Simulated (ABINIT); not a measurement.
# Quasiparticle gap of Ca2Pb (Fm-3m) in ABINIT

How does a plane-wave GW calculation on Ca2Pb (Fm-3m) run from the first input to the gap?

Program: ABINIT 10.8.3. Level of theory: LDA and many-body steps on it, plane waves. Results are calculated unless marked as measured.

**1. The structure**

It takes space group Fm-3m (No. 225, cubic). The conventional cell has a = 7.603 Å, b = 7.603 Å, c = 7.603 Å, α = 90.00°, β = 90.00°, γ = 90.00°. Nearest to Ca lie 4 Pb at 3.29 Å. Nearest to Pb lie 8 Ca at 3.29 Å. Farther neighbours are not listed.

The cell and positions are those that the Materials Project relaxed with its own functionals (PBE, PBE+U or r2SCAN), kept fixed. Spin-orbit coupling is left out unless a step names it.

**2. Ground state**

This step: ABINIT 10.8.3; DFT, LDA, plane waves, norm-conserving pseudopotentials.

The ground-state density comes first.

The input, run.abi:

```
acell 3*1.0 Angstrom
rprim 
  0.000000000000 3.801573480000 3.801573480000
  3.801573480000 0.000000000000 3.801573480000
  3.801573480000 3.801573480000 0.000000000000
ntypat 2
znucl 20 82
natom 3
typat 1 1 2
xred 
  0.750000000000 0.750000000000 0.750000000000
  0.250000000000 0.250000000000 0.250000000000
  0.000000000000 0.000000000000 0.000000000000
pp_dirpath "pseudos"
pseudos "Ca.upf, Pb.upf"
ecut 32
ngkpt 6 6 6
nshiftk 1
shiftk 0 0 0
kptopt 1
chksymbreak 0
nband 26
occopt 1
tolvrs 1e-10
nstep 60
prtwf 0
optforces 0
optstress 0
indata_prefix "in"
outdata_prefix "out"
tmpdata_prefix "tmp"
```

Launch:

```sh
OMP_NUM_THREADS=1 mpirun -n 4 abinit run.abi > log
```

Numbers of over 12 decimals in the logs are rounded to 6 here.

What it wrote:

```text
.Version 10.8.3 of ABINIT. v10.8.2 released Aug 2026.

 Symmetries : space group Fm -3 m (#225); Bravais cF (face-center cubic)
================================================================================
 Values of the parameters that define the memory need of the present run
     intxc =       0    ionmov =       0      iscf =       7    lmnmax =       6
     lnmax =       6     mgfft =      54  mpssoang =       3    mqgrid =    3001
     natom =       3  nloc_mem =       1    nspden =       1   nspinor =       1
    nsppol =       1      nsym =      48    n1xccc =    2501    ntypat =       2
    occopt =       1   xclevel =       1
-    mband =          26        mffmem =           1         mkmem =           4
       mpw =        6435          nfft =      157464          nkpt =          16
================================================================================
  Rough estimation (10% accuracy) of disk space for files :
================================================================================

--------------------------------------------------------------------------------
------------- Echo of variables that govern the present computation ------------
--------------------------------------------------------------------------------
 -outvars: echo values of preprocessed input variables --------
            acell      1.8897261259E+00  1.8897261259E+00  1.8897261259E+00 Bohr

      chksymbreak           0
             ecut      3.20000000E+01 Hartree
-          fftalg         312

              ixc       -1012
              kpt      0.00000000E+00  0.00000000E+00  0.00000000E+00
                       1.66666667E-01  0.00000000E+00  0.00000000E+00
                       3.33333333E-01  0.00000000E+00  0.00000000E+00
                       5.00000000E-01  0.00000000E+00  0.00000000E+00
                       1.66666667E-01  1.66666667E-01  0.00000000E+00
                       3.33333333E-01  1.66666667E-01  0.00000000E+00
                       5.00000000E-01  1.66666667E-01  0.00000000E+00
                      -3.33333333E-01  1.66666667E-01  0.00000000E+00
                      -1.66666667E-01  1.66666667E-01  0.00000000E+00
   [... 5 further rows ...]
                      -3.33333333E-01  3.33333333E-01  1.66666667E-01
                      -3.33333333E-01  5.00000000E-01  1.66666667E-01
         kptrlatt        6    0    0      0    6    0      0    0    6
          kptrlen      6.09576905E+01
P           mkmem           4
            natom           3
            nband          26
            ngfft          54      54      54
             nkpt          16
            nstep          60
             nsym          48
           ntypat           2
              occ      2.000000  2.000000  2.000000  2.000000  2.000000  2.000000
                       2.000000  2.000000  2.000000  2.000000  2.000000  2.000000
                       2.000000  2.000000  2.000000  2.000000  2.000000  2.000000
                       2.000000  2.000000  2.000000  0.000000  0.000000  0.000000
                       0.000000  0.000000
        optforces           0
        optstress           0
            prtwf           0
            rprim      0.0000000000E+00  3.8015734800E+00  3.8015734800E+00
[...]
spgroup         225

           tolvrs      1.00000000E-10

             xred      7.5000000000E-01  7.5000000000E-01  7.5000000000E-01
[...]
znucl       20.00000   82.00000

================================================================================

 chkinp: Checking input parameters for consistency.

================================================================================
== DATASET  1 ==================================================================
-   mpi_nproc: 4, omp_nthreads: 1 (-1 if OMP is not activated)

--- !DatasetInfo
iteration_state: {dtset: 1, }
dimensions: {natom: 3, nkpt: 16, mband: 26, nsppol: 1, nspinor: 1, nspden: 1, mpw: 6435, }
cutoff_energies: {ecut:  32.0, pawecutdg:  -1.0, }
electrons: {nelect:   4.20000000E+01, charge:   0.00000000E+00, occopt:   1.00000000E+00, tsmear:   1.00000000E-02, }

 Real(R)+Recip(G) space primitive vectors, cartesian coordinates (Bohr,Bohr^-1):
 R(1)=  0.0000000  7.1839327  7.1839327  G(1)= -0.0695998  0.0695998  0.0695998
 R(2)=  7.1839327  0.0000000  7.1839327  G(2)=  0.0695998 -0.0695998  0.0695998
 R(3)=  7.1839327  7.1839327  0.0000000  G(3)=  0.0695998  0.0695998 -0.0695998
 Unit cell volume ucvol=  7.4150958E+02 bohr^3
 Angles (23,13,12)=  6.00000000E+01  6.00000000E+01  6.00000000E+01 degrees

 getcut: wavevector=  0.0000  0.0000  0.0000  ngfft=  54  54  54
         ecut(hartree)=     32.000   => boxcut(ratio)=   2.08797

--- Pseudopotential description ------------------------------------------------
- Ca Generated using ONCVPSP code by D. R. Hamann
- 20.00000  10.00000  180309                  znucl, zion, pspdat
12 -1012 2 -1 1724                            pspcod,pspxc,lmax,lloc,mmax
     nproj     2     2     2
  pspatm : epsatm=   12.51424511
         --- l  ekb(1:nproj) -->
[...]
pspatm: atomic psp has been read  and splines computed

- Pb Generated using ONCVPSP code by D. R. Hamann
- 82.00000  22.00000  180309                  znucl, zion, pspdat
12 -1012 2 -1 1638                            pspcod,pspxc,lmax,lloc,mmax
     nproj     2     2     2
  pspatm : epsatm=   27.30978712
         --- l  ekb(1:nproj) -->
[...]
pspatm: atomic psp has been read  and splines computed

   2.19820765E+03                                ecore*ucvol(ha*bohr**3)
--------------------------------------------------------------------------------

_setup2: Arith. and geom. avg. npw (full set) are    6410.727    6410.706

================================================================================

--- !BeginCycle
iteration_state: {dtset: 1, }
solver: {iscf: 7, nstep: 60, nline: 4, wfoptalg: 0, }
tolerances: {tolvrs: 1.00E-10, }

     iter   Etot(hartree)      deltaE(h)  residm     vres2
 ETOT  1  -286.85329155603    -2.869E+02 2.591E-01 1.458E+02
 ETOT  2  -287.11907747735    -2.658E-01 6.185E-03 1.732E+01
 ETOT  3  -287.12223479779    -3.157E-03 1.729E-03 3.266E+00
 ETOT  4  -287.12248297486    -2.482E-04 1.414E-03 4.126E-01
 ETOT  5  -287.12250245266    -1.948E-05 6.674E-04 1.162E-02
 ETOT  6  -287.12250306969    -6.170E-07 5.642E-04 5.597E-04
 ETOT  7  -287.12250324864    -1.789E-07 5.433E-04 1.153E-05
 ETOT  8  -287.12250325034    -1.700E-09 4.050E-04 2.381E-06
 ETOT  9  -287.12250325112    -7.809E-10 3.120E-04 1.494E-07
 ETOT 10  -287.12250325114    -2.029E-11 3.335E-04 2.824E-09
 ETOT 11  -287.12250325114    -6.196E-12 1.621E-04 1.246E-11

 At SCF step   11       vres2   =  1.25E-11 < tolvrs=  1.00E-10 =>converged.

--- !ResultsGS
iteration_state: {dtset: 1, }
comment   : Summary of ground state results
lattice_vectors:
- [  0.0000000,   7.1839327,   7.1839327, ]
- [  7.1839327,   0.0000000,   7.1839327, ]
- [  7.1839327,   7.1839327,   0.0000000, ]
lattice_lengths: [  10.15962,   10.15962,   10.15962, ]
lattice_angles: [ 60.000,  60.000,  60.000, ] # degrees, (23, 13, 12)
lattice_volume:   7.4150958E+02
convergence: {deltae: -6.196E-12, res2:  1.246E-11, residm:  1.621E-04, diffor:  0.000E+00, }
etotal    :  -2.87122503E+02
entropy   :   0.00000000E+00
fermie    :   1.63756291E-01
cartesian_stress_tensor: null
pressure_GPa: null
xred      :
- [  7.5000E-01,   7.5000E-01,   7.5000E-01, Ca]
- [  2.5000E-01,   2.5000E-01,   2.5000E-01, Ca]
- [  0.0000E+00,   0.0000E+00,   0.0000E+00, Pb]
cartesian_forces: null
force_length_stats: {min: null, max: null, mean: null, }

 Integrated electronic density in atomic spheres:
 ------------------------------------------------
 Atom  Sphere_radius  Integrated_density
[...]
2        2.00000          7.56892937
    3        2.00000         18.00338423
================================================================================

 ----iterations are completed or convergence reached----

 Mean square residual over all n,k,spin=   31.331E-07; max=  16.209E-05
 reduced coordinates (array xred) for    3 atoms
       0.750000000000      0.750000000000      0.750000000000
       0.250000000000      0.250000000000      0.250000000000
       0.000000000000      0.000000000000      0.000000000000
 rms dE/dt=  0.0000E+00; max dE/dt=  0.0000E+00; dE/dt below (all hartree)
    1       0.000000000000      0.000000000000      0.000000000000
    2       0.000000000000      0.000000000000      0.000000000000
    3       0.000000000000      0.000000000000      0.000000000000

 cartesian coordinates (angstrom) at end:
    1      5.702360     5.702360     5.702360
    2      1.900787     1.900787     1.900787
    3      0.000000     0.000000     0.000000
 length scales=  1.889726125908  1.889726125908  1.889726125908 bohr
              =  1.000000000000  1.000000000000  1.000000000000 angstroms
 prteigrs : about to open file out_EIG
 Fermi (or HOMO) energy (hartree) =   0.16376   Average Vxc (hartree)=  -0.32195
 Eigenvalues (hartree) for nkpt=  16  k points:
 kpt#   1, nband= 26, wtk=  0.00463, kpt=  0.0000  0.0000  0.0000 (reduced coord)
  -4.91874   -2.77054   -2.77054   -2.77054   -1.33158   -1.33079   -0.64342   -0.64342
  -0.64342   -0.64029   -0.64029   -0.64029   -0.39641   -0.39641   -0.39641   -0.39523
  -0.39523   -0.12273    0.15584    0.15584    0.15584    0.19675    0.23061    0.23061
   0.32870    0.32904
 prteigrs : prtvol=0 or 1, do not print more k-points.

--- !EnergyTerms
iteration_state     : {dtset: 1, }
comment             : Components of total free energy in Hartree
kinetic             :  8.52956659888144E+01
hartree             :  9.50121802835775E+01
xc                  : -4.82204498836497E+01
Ewald energy        : -1.41276931621375E+02
psp_core            :  2.96450337456585E+00
local_psp           : -3.00651392893870E+02
non_local_psp       :  1.97539215007933E+01
total_energy        : -2.87122503251143E+02
total_energy_eV     : -7.81300133587980E+03
band_energy         : -4.28460542941045E+01

== END DATASET(S) ==============================================================
================================================================================

 -outvars: echo values of variables after computation  --------
           etotal     -2.8712250325E+02
            nband          26
             nkpt          16
          spgroup         225
 [... the other variables as echoed above ...]

 Calculation completed.
```

Wall time 30 s (4 MPI ranks of Intel Xeon Platinum 8488C (Sapphire Rapids), shared host); peak memory 0.45 GiB; 2 min of CPU time.

Numbers from this step:

```yaml
total_energy: -7813.0013 eV
gap: 0.6748 eV
k_of_the_valence_top: 0.5, 0, 0
k_of_the_conduction_bottom: 0.5, 0.5, 0
least_direct_gap: 0.7249 eV
```

The gap is indirect, with the least direct gap 0.05 eV higher.

(Part 1 of 3 ends here.)

[Paths, hosts, dates, memory and timing lines, banners, echoed tables and standing remarks are left out of the program output.]

[Logs are printed without paths, hosts, clocks, repeated set-up lines and the standing remarks that a program may print on its own settings, such as how far it seeks lower states.]

[Runs of the session that timed out or met a known fault of the program may be left out.]

[Hosts, paths, dates, database ids (printed as entryN), source tags and the programs' standing remarks are cut or masked in the printed files.]

[G0W0 gaps are taken among the corrected bands and points alone; a level outside them can change the order at an edge.]

[Where the unnamed code stands beside ABINIT at settings called matched, ABINIT's density can come from a denser mesh and the files from another edition; pairs whose starting gaps differed by over 0.03 eV were left out, so agreement reads better than it is.]
